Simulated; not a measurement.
# Dielectric function and optical constants of FeCo (Wairauite), part 2 of 2

Aim: the dielectric function of FeCo (Wairauite), and the optical constants that follow from it.

DFT, PBE, plane-wave PAW, default files, scalar-relativistic, independent-particle optical response without local fields.

So far. Step 2 (Ground state and bands): There are states at the Fermi level within the smearing, so the occupations stay smeared and the carriers get a Drude term. The cell is left with a pressure of -1.8 GPa, as it stands unrelaxed at this level.

### Step 3. Spectrum (continued)

The Im ε, any direction has structure finer than the step of the table below, so its rows give means over 0.5 eV, whole bins alone (the curve runs from 0.3 to 20 eV). Peaks (eV: height): 0.95: 50.5, 2.45: 34.4.

Im ε, any direction against photon energy; means over each step:

photon energy (eV), Im ε, any direction and a bar:
```
      1.0         35 ##############################
      1.5         24 #####################
      2.0         28 #######################
      2.5         31 ##########################
      3.0         20 #################
      3.5         12 ##########
      4.0          7 #####
      4.5          5 ###
      5.0          4 ##
      5.5          4 ##
      6.0          4 ###
      6.5          6 #####
      7.0          4 ##
      7.5          2 #
      8.0          2 #
      8.5          3 #
      9.0          3 ##
      9.5          3 ##
     10.0          3 ##
     10.5          3 #
     11.0          2 #
     11.5          2 #
     12.0          2 #
     12.5          2 #
     13.0          2 #
     13.5          2 #
     14.0          2 
     14.5          2 
     15.0          1 
     15.5          1 
     16.0          1 
     16.5          1 
     17.0          1 
     17.5          1 
     18.0          1 
     18.5          1 
     19.0          1 
     19.5          1
```

Table of Re ε, any direction by photon energy:

photon energy (eV), Re ε, any direction and a bar from the least value:
```
        1        -24 
        2          2 ##############################
        3        -12 #############
        4         -8 ##################
        5         -3 ########################
        6          0 ############################
        7         -3 ########################
        8          0 ###########################
        9          0 ############################
       10          0 ###########################
       11          0 ###########################
       12          0 ###########################
       13          0 ###########################
       14          0 ###########################
       15          0 ###########################
       16          0 ############################
       17          0 ############################
       18          1 ############################
       19          1 ############################
       20          0 ############################
```

The refractive index n and extinction k by photon energy:

| photon energy (eV) | n | k |
| --- | --- | --- |
| 1 | 3.71 | 6.10 |
| 2 | 3.89 | 3.59 |
| 3 | 2.31 | 4.22 |
| 4 | 1.07 | 3.11 |
| 5 | 1.02 | 1.93 |
| 6 | 1.38 | 1.29 |
| 7 | 0.922 | 1.88 |
| 8 | 0.992 | 1.18 |
| 9 | 1.25 | 1.19 |
| 10 | 1.16 | 1.31 |
| 11 | 1.06 | 1.09 |
| 12 | 1.04 | 1.12 |
| 13 | 0.936 | 1.06 |
| 14 | 0.872 | 0.954 |
| 15 | 0.828 | 0.843 |
| 16 | 0.833 | 0.720 |
| 17 | 0.887 | 0.634 |
| 18 | 0.958 | 0.610 |
| 19 | 1.03 | 0.676 |
| 20 | 0.918 | 0.731 |

Values under 1 per cm are given as 1. Absorption coefficient, any direction against photon energy:

| photon energy (eV) | absorption coefficient, any direction (1/cm) |
| --- | --- |
| 0.500 | 6.0e5 |
| 1.000 | 6.2e5 |
| 1.500 | 5.3e5 |
| 2.000 | 7.3e5 |
| 2.500 | 1.1e6 |
| 3.000 | 1.3e6 |
| 3.500 | 1.4e6 |
| 4.000 | 1.3e6 |
| 4.500 | 1.2e6 |
| 5.000 | 9.8e5 |
| 5.500 | 9.9e5 |
| 6.000 | 7.9e5 |
| 6.500 | 1.5e6 |
| 7.000 | 1.3e6 |
| 7.500 | 1.1e6 |
| 8.000 | 9.6e5 |
| 8.500 | 9.8e5 |
| 9.000 | 1.1e6 |
| 9.500 | 1.2e6 |
| 10.000 | 1.3e6 |
| 10.500 | 1.3e6 |
| 11.000 | 1.2e6 |
| 11.500 | 1.3e6 |
| 12.000 | 1.4e6 |
| 12.500 | 1.4e6 |
| 13.000 | 1.4e6 |
| 13.500 | 1.4e6 |
| 14.000 | 1.4e6 |
| 14.500 | 1.3e6 |
| 15.000 | 1.3e6 |
| 15.500 | 1.2e6 |
| 16.000 | 1.2e6 |
| 16.500 | 1.1e6 |
| 17.000 | 1.1e6 |
| 17.500 | 1.1e6 |
| 18.000 | 1.1e6 |
| 18.500 | 1.2e6 |
| 19.000 | 1.3e6 |
| 19.500 | 1.4e6 |
| 20.000 | 1.5e6 |

The loss function −Im 1/ε at q → 0, any direction has structure finer than the step of the table below, so its rows give means over 0.5 eV, whole bins alone (the curve runs from 0.3 to 20 eV). Peaks (eV: height): 5.90: 0.292, 8.05: 0.416, 16.25: 0.822.

Loss function −Im 1/ε at q → 0, any direction against energy loss; means over each step:

| energy loss (eV) | loss function −Im 1/ε at q → 0, any direction |
| --- | --- |
| 1.0 | 0.0236 |
| 1.5 | 0.0398 |
| 2.0 | 0.0360 |
| 2.5 | 0.0305 |
| 3.0 | 0.0353 |
| 3.5 | 0.0412 |
| 4.0 | 0.0585 |
| 4.5 | 0.0894 |
| 5.0 | 0.162 |
| 5.5 | 0.207 |
| 6.0 | 0.243 |
| 6.5 | 0.132 |
| 7.0 | 0.184 |
| 7.5 | 0.308 |
| 8.0 | 0.406 |
| 8.5 | 0.372 |
| 9.0 | 0.338 |
| 9.5 | 0.318 |
| 10.0 | 0.327 |
| 10.5 | 0.383 |
| 11.0 | 0.416 |
| 11.5 | 0.408 |
| 12.0 | 0.431 |
| 12.5 | 0.456 |
| 13.0 | 0.497 |
| 13.5 | 0.547 |
| 14.0 | 0.596 |
| 14.5 | 0.652 |
| 15.0 | 0.716 |
| 15.5 | 0.776 |
| 16.0 | 0.814 |
| 16.5 | 0.816 |
| 17.0 | 0.794 |
| 17.5 | 0.746 |
| 18.0 | 0.700 |
| 18.5 | 0.652 |
| 19.0 | 0.612 |
| 19.5 | 0.639 |

From ε follow the optical constants at some laser and lamp lines:

| wavelength (nm) | n | k | R (%) | 1/α |
| --- | --- | --- | --- | --- |
| 1064 | 2.77 | 4.861 | 70.7 | 17 nm |
| 800 | 3.54 | 3.462 | 56.6 | 18 nm |
| 633 | 3.91 | 3.568 | 57.6 | 14 nm |
| 450 | 2.91 | 4.498 | 67.2 | 8.0 nm |
| 405 | 2.27 | 4.160 | 67.6 | 7.7 nm |
| 248 | 1.02 | 1.932 | 47.9 | 10 nm |
| 193 | 1.70 | 2.178 | 43.5 | 7.1 nm |

A polished face would reflect 59 % of daylight and look faintly blue (CIE x = 0.300, y = 0.314 under D65).

### Step 4. Results

```
gap on the path                                              : 0 eV
main peak of the optical conductivity above 1 eV, first axis : 2.48 eV
Drude plasma energy, first axis                              : 6.41 eV
```

What this shows: At this level (PBE, independent particles) FeCo is a metal with a Drude plasma energy of 6.4 eV; it reflects 58 % at 550 nm. Along x the bare Drude plasma energy is 6.4 eV; Re ε first rises through zero at 1.52 eV, far lower, because interband transitions screen the carriers. Im ε is 24 there, so the loss peak at that energy is weak. A polished face would reflect 59 % of daylight and look faintly blue (CIE x = 0.300, y = 0.314 under D65). In the base run ε includes the program's bounded estimate of what the bands above those summed add. The carriers' damping of 0.05 eV is typed, not computed; at 0.8 eV the carriers give 15 % of Im ε along the first axis; the rest comes from the sum over bands, which at low energy also holds close bands and the noise of the mesh. The magnetic state comes from one start and need not be the lowest. The Fermi-Dirac width of 0.05 eV acts as an electron temperature of 580 K in the carriers' term.

Measured cost of this study's runs, whether or not they are used above (PBE, spin-polarised, FeCo, 2 atoms, cutoff 420 eV), all on 4 threads of Intel Xeon at 2.50GHz (Skylake/Cascade Lake), shared host:

| run | k-mesh | dense mesh | wall time |
| --- | --- | --- | --- |
| SCF and bands | 8×8×8 | – | 6.6 s |
| SCF and optical response | 10×10×10 | 12×12×12 | 1.8 min |

[Logs are printed without paths, hosts, clocks, repeated set-up lines and the standing remarks that a program may print on its own settings, such as how far it seeks lower states.]

[Hosts, paths, dates, database ids (printed as entryN), source tags and the programs' standing remarks are cut or masked in the printed files.]
